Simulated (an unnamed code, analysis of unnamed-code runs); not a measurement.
# Calculated records

**Core levels around Cl_O in SiO2 (P3_221)**

The cell holds 72 atoms: 24 Si, 47 O and 1 Cl. Its edges and angles: a = 10.042 Å, b = 10.042 Å, c = 11.019 Å, α = 90.0°, β = 90.0°, γ = 120.0°. It derives from SiO2 (space group P3_221). Nearest the centre at fractional (0.293, 0.421, 0.436): Cl5 at 1.15 Å, Si11 at 1.82 Å, Si21 at 1.97 Å, O4 at 2.62 Å, O17 at 2.67 Å, O25 at 2.68 Å, O7 at 2.77 Å, O15 at 3.07 Å.

```yaml
method: plane-wave PAW DFT, PBE; core-level binding energies by total-energy differences with a full core hole, atom by atom; PAW set soft_1
program: unnamed code
settings: cutoff 420 eV, 1×1×1 k-mesh, smearing width 0.01 eV, host energy dense -591.363 eV/atom, host miss at planned k 0.000590814 eV/atom, planned k 1x1x1 Gamma-centred, labelled Si_a: 47, O_b: 49, Cl_c: 4, Si_d: 10, Si_e: 20, O_f: 3, O_g: 6, PAW set soft 1, cell from the host's, relaxed in a run of its own
cost: 1 run, 2.7 min in all on 4 threads of Arm Neoverse V2, shared host (the runs of this entry)
notes: In doubt: the core-hole state may not be the lowest, which bears on core levels. The run is spin-polarised, with a total moment of 1.00 μB a cell (absolute 1.05). One k-point samples the zone, so gaps and level spacings can miss the band edges. Limits: sampling at the zone centre alone can move energies of charged and open-shell states by tenths of an eV or more in cells of this size; PBE makes the gap too small and tends to spread out bound carriers.
shift_of_si_2p_on_si11_1p8_a_from_the_centre: -0.96 eV
shift_of_o_1s_on_o7_2p8_a_from_the_centre: -0.49 eV
shift_of_si_2p_on_si21_2p0_a_from_the_centre: +0.23 eV
shift_of_o_1s_on_o4_2p6_a_from_the_centre: +0.22 eV
```

The largest shift is -0.96 eV, on Si11: a lower binding energy, as for an atom that has gained charge or whose hole is screened by the defect's electrons. Total-energy differences hold the final-state screening. The far atom is only some ångströms off, so it stands for the bulk roughly; holes see their images.

[Logs are printed without paths, hosts, clocks, repeated set-up lines and the standing remarks that a program may print on its own settings, such as how far it seeks lower states.]

[Hosts, paths, dates, database ids (printed as entryN), source tags and the programs' standing remarks are cut or masked in the printed files.]
